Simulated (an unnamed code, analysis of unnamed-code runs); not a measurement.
# Li vacancy with H in LiTaO3: local vibrational mode against experiment, part 2 of 2

Aim: the local vibrational mode of the Li vacancy with H in LiTaO3, to be set beside the measurement. Set-up: LDA, 80-site cell, LDA lattice, 420 eV, k: the single point 1/4 1/4 1/4. The model is a cell of 80 host atoms with 1 Li taken out and 1 H put in. The frequencies come from force constants among the defect atom and its neighbours, with the masses of the isotopes named. A local or semilocal functional is the cheapest first rung.

unnamed code; LDA, 80-site cell, LDA lattice, 420 eV, k: the single point 1/4 1/4 1/4.

So far: The structure; Relaxation, charge 0.

### 2. Relaxation, charge 0 (continued)

Level of this step: plane-wave PAW DFT, LDA; relaxation of all atoms of a defect supercell (unnamed code).

The steps of the relaxation:

```csv
step,energy less that of the first step (eV),largest force component (eV/Å)
1,0.0000,3.7518
2,-0.9382,0.8472
3,-1.0257,0.5036
4,-1.0626,0.3416
5,-1.0816,0.1063
6,-1.0751,0.1247
7,-1.0855,0.0803
8,-1.0873,0.0248
9,-1.0876,0.0090
```

Relaxation step 6 was tried and not accepted.

The atoms that moved most (Å, from the sites as typed, ahead of the random displacement, the mean shift of all atoms taken out):

| atom | dx | dy | dz | length |
| --- | --- | --- | --- | --- |
| H80 | 0.132 | 0.104 | 0.228 | 0.283 |
| Ta13 | 0.060 | -0.113 | 0.066 | 0.144 |
| O37 | 0.069 | 0.079 | 0.008 | 0.105 |
| Li62 | -0.012 | 0.002 | 0.091 | 0.092 |
| Li1 | -0.015 | -0.083 | 0.010 | 0.085 |
| O68 | 0.027 | 0.024 | -0.065 | 0.074 |
| O35 | 0.056 | 0.040 | 0.028 | 0.074 |
| Ta34 | -0.038 | 0.023 | -0.051 | 0.067 |

The atoms nearest to the centre after the run:

```csv
atom,distance (Å)
H80,0.993
O37,1.886
O56,2.065
O65,2.092
O60,2.264
O39,2.274
O68,2.310
Ta3,2.888
```

Neighbours of the added atoms: H80: O37 0.99, O56 2.38, O65 2.48 Å.

This step gave:

```yaml
free_energy: -184714.0301 eV
```

The relaxation ends 14 meV an atom lower than the displaced start, with a largest force component of 0.0090 eV/Å.

### 3. Local vibrational modes

A local mode lives on the defect and the atoms next to it, so only the sites listed in the input are displaced, which costs far fewer SCF runs than the whole cell would.

This step: plane-wave PAW DFT, LDA; finite-displacement force constants among the atoms nearest to a defect, the others at rest.

Input file modes/input.yaml:

```yaml
crystal:
  lattice:
    - [5.07347771, 2.92917369, 9.10575846]
    - [-5.07347771, 2.92917369, 9.10575846]
    - [0.0, -5.85834748, 9.10575842]
  atoms:
    - { symbol: Li, position: [0.352227476, 0.35552818, 0.368021895] }
    - { symbol: Li, position: [0.112106569, 0.1066305, 0.104212507] }
    - { symbol: Ta, position: [0.500314007, 0.500733412, 0.501373415] }
[... 30 atom lines left out ...]
    - { symbol: Ta, position: [0.245857565, 0.753774387, 0.745865569] }
[... 2 atom lines left out ...]
    - { symbol: O, position: [0.454842873, 0.63613987, 0.806003459] }
[... 1 atom line left out ...]
    - { symbol: O, position: [0.381542533, 0.695825304, 0.563507034] }
[... 14 atom lines left out ...]
    - { symbol: Ta, position: [0.74684469, 0.254481825, 0.747917951] }
    - { symbol: O, position: [0.637010443, 0.315838934, 0.94413701] }
    - { symbol: O, position: [0.817525807, 0.438383383, 0.643111523] }
[... 3 atom lines left out ...]
    - { symbol: O, position: [0.561080203, 0.38340907, 0.695819934] }
[... 3 atom lines left out ...]
    - { symbol: Ta, position: [0.746757941, 0.746723261, 0.256109503] }
    - { symbol: O, position: [0.639957138, 0.820447705, 0.43798689] }
[... 2 atom lines left out ...]
    - { symbol: O, position: [0.694924714, 0.56125412, 0.382805631] }
[... 11 atom lines left out ...]
    - { symbol: H, position: [0.552604466, 0.626231419, 0.710076897] }
basis:
  ecutwfc: 420
  xc_grid: 2
hamiltonian:
  xc: lda
kpoints:
  mp_grid: { grid: [1, 1, 1], shift: [0.25, 0.25, 0.25] }
scf:
  occupations: { method: fermi_dirac, width: 0.01 }
  max_iter: 120
output: {}
checkpoint:
  read: "../relax.run"
phonons:
  supercell: [1, 1, 1]
  displaced_sites: [12, 36, 55, 64, 79]
```

On the command line:

```bash
$ dft run input.yaml --threads 4 --pin off --max-ram 7536MiB --backend cpu --events-out ev --progress --plain --runs-dir out
```

Numbers of over 12 decimals in the logs are rounded to 6 here.

The program printed:

```text
[...]
Crystal: 80 atoms, lattice volume = 811.929 Å³
Basis set: ecut = 420 eV, 15781 PW (Γ), exchange–correlation on 150×150×150 points (8 copies of the dense FFT grid, shifted against one another)
Bands: 351, of which v1, the nominal top of the filled ones, is band 271 counted from 1 (270 counted from 0)
Symmetry: 1 space group operations
k-points: 1
[...]
Stability of the state it starts from, as read at its close in the unpolarized treatment: not read negative (Ritz values of 1 − χ₀K, real part plus size of imaginary part, from 1.2 to 1.4, by its mixing steps under no symmetry)
[...]
iter 1 solved again at ethr=1.40e-12 eV; its pass at ethr=3.10e-3 eV (dr2=7.56e-9 eV) is discarded
[...]
SCF iter   5: F=-184714.030074 eV  HF=-184714.030074 eV  |F-HF|=2.91e-11  |Δ(HF+E_count)|=  8.73e-11  Δρ=3.78e-8  dr2=9.46e-12  ethr=1.00e-12  ⟨swp⟩=4.0  Hψ=962  notcnv=0
[...]
symmetry images taken by strict's conditions (phonons.symmetry_images: auto; settled by no image being taken that strict refuses)
  force constants formed among 5 of 80 sites (Ta 12, O 36, O 55, O 64, H 79); the other 75 at rest. The modes move the named sites alone.
  the frequencies, the zero-point energy and the sums are of the block with the acoustic sum rule laid on its rows. Row sums over every site: 1.5e-4 eV/Å² at the most
  transpose residual: 4.5e-4 eV/Å²
  largest component of a force at the reference: 8.1e-3 eV/Å on a named site, 9.0e-3 eV/Å on a site at rest
  frequencies among the named sites at Γ of the cell (cm⁻¹): 190.77 217.12 226.82 247.23 293.40 300.74 348.81 375.20 380.41 524.17 535.11 728.63 733.76 923.16 3469.31
  unstable modes among the named sites: 0
  frequencies as built, with no sum rule (cm⁻¹): 190.77 217.12 226.82 247.23 293.40 300.74 348.81 375.20 380.41 524.16 535.10 728.63 733.76 923.14 3469.30
  zero-point energy: 0.588593 eV/cell   skipped modes (ω ≤ 0): 0
  not written: the harmonic force-constant file, the file of eigenvectors (these modes' are written with the force constants), the density of states and the dispersion, which are of every site
[key lines of the parts left out:]
SCF converged after 5 iterations
Free energy (F): -184714.030074 eV
Fermi energy:    9.757951 eV
```

Wall time 8.2 min (4 threads of Arm Neoverse V1, shared host); peak memory 1.8 GiB.

Reading the cycles: dr2 is the Hartree energy of the density residual (eV), the measure of convergence; HF is the Harris–Foulkes estimate of the energy, which meets the free energy F at convergence.

This step gave:

| Quantity | Value |
| --- | --- |
| free energy | -184714.0301 eV |

The modes with the largest weight on the probed atoms (the light atom of a pair), for the masses of each isotope. Modes of the displaced atoms (local only where they lie over the host's phonons):

| isotopes | mode (cm⁻¹) | share of the defect atoms |
| --- | --- | --- |
| H | 3470 | 0.942 |
| H | 923.2 | 0.911 |
| H | 535.1 | 0.553 |
| D | 2525 | 0.888 |
| D | 692.6 | 0.633 |
| D | 413.8 | 0.542 |

### 4. Results

| Quantity | Value |
| --- | --- |
| distance from the defect atom to its nearest neighbour | 0.987 Å |
| O-H stretch, 1H | 3470 cm⁻¹ |
| time of the whole chain | 11 min on 4 threads |

In words: O-H stretch, 1H: computed 3470 cm⁻¹, measured 3475 cm⁻¹; 5 cm⁻¹ (0 %) below the measurement. The computed value is harmonic, while the measured line is the anharmonic fundamental, which for X–H stretches usually lies a few per cent lower. Only the named neighbours move, so modes near the host's band are approximate.

[Logs are printed without paths, hosts, clocks, repeated set-up lines and the standing remarks that a program may print on its own settings, such as how far it seeks lower states.]

[Hosts, paths, dates, database ids (printed as entryN), source tags and the programs' standing remarks are cut or masked in the printed files.]

[For some hosts the program warned that the k-mesh of the response run may be too coarse for force constants and the static dielectric constant; such warnings are not shown here.]
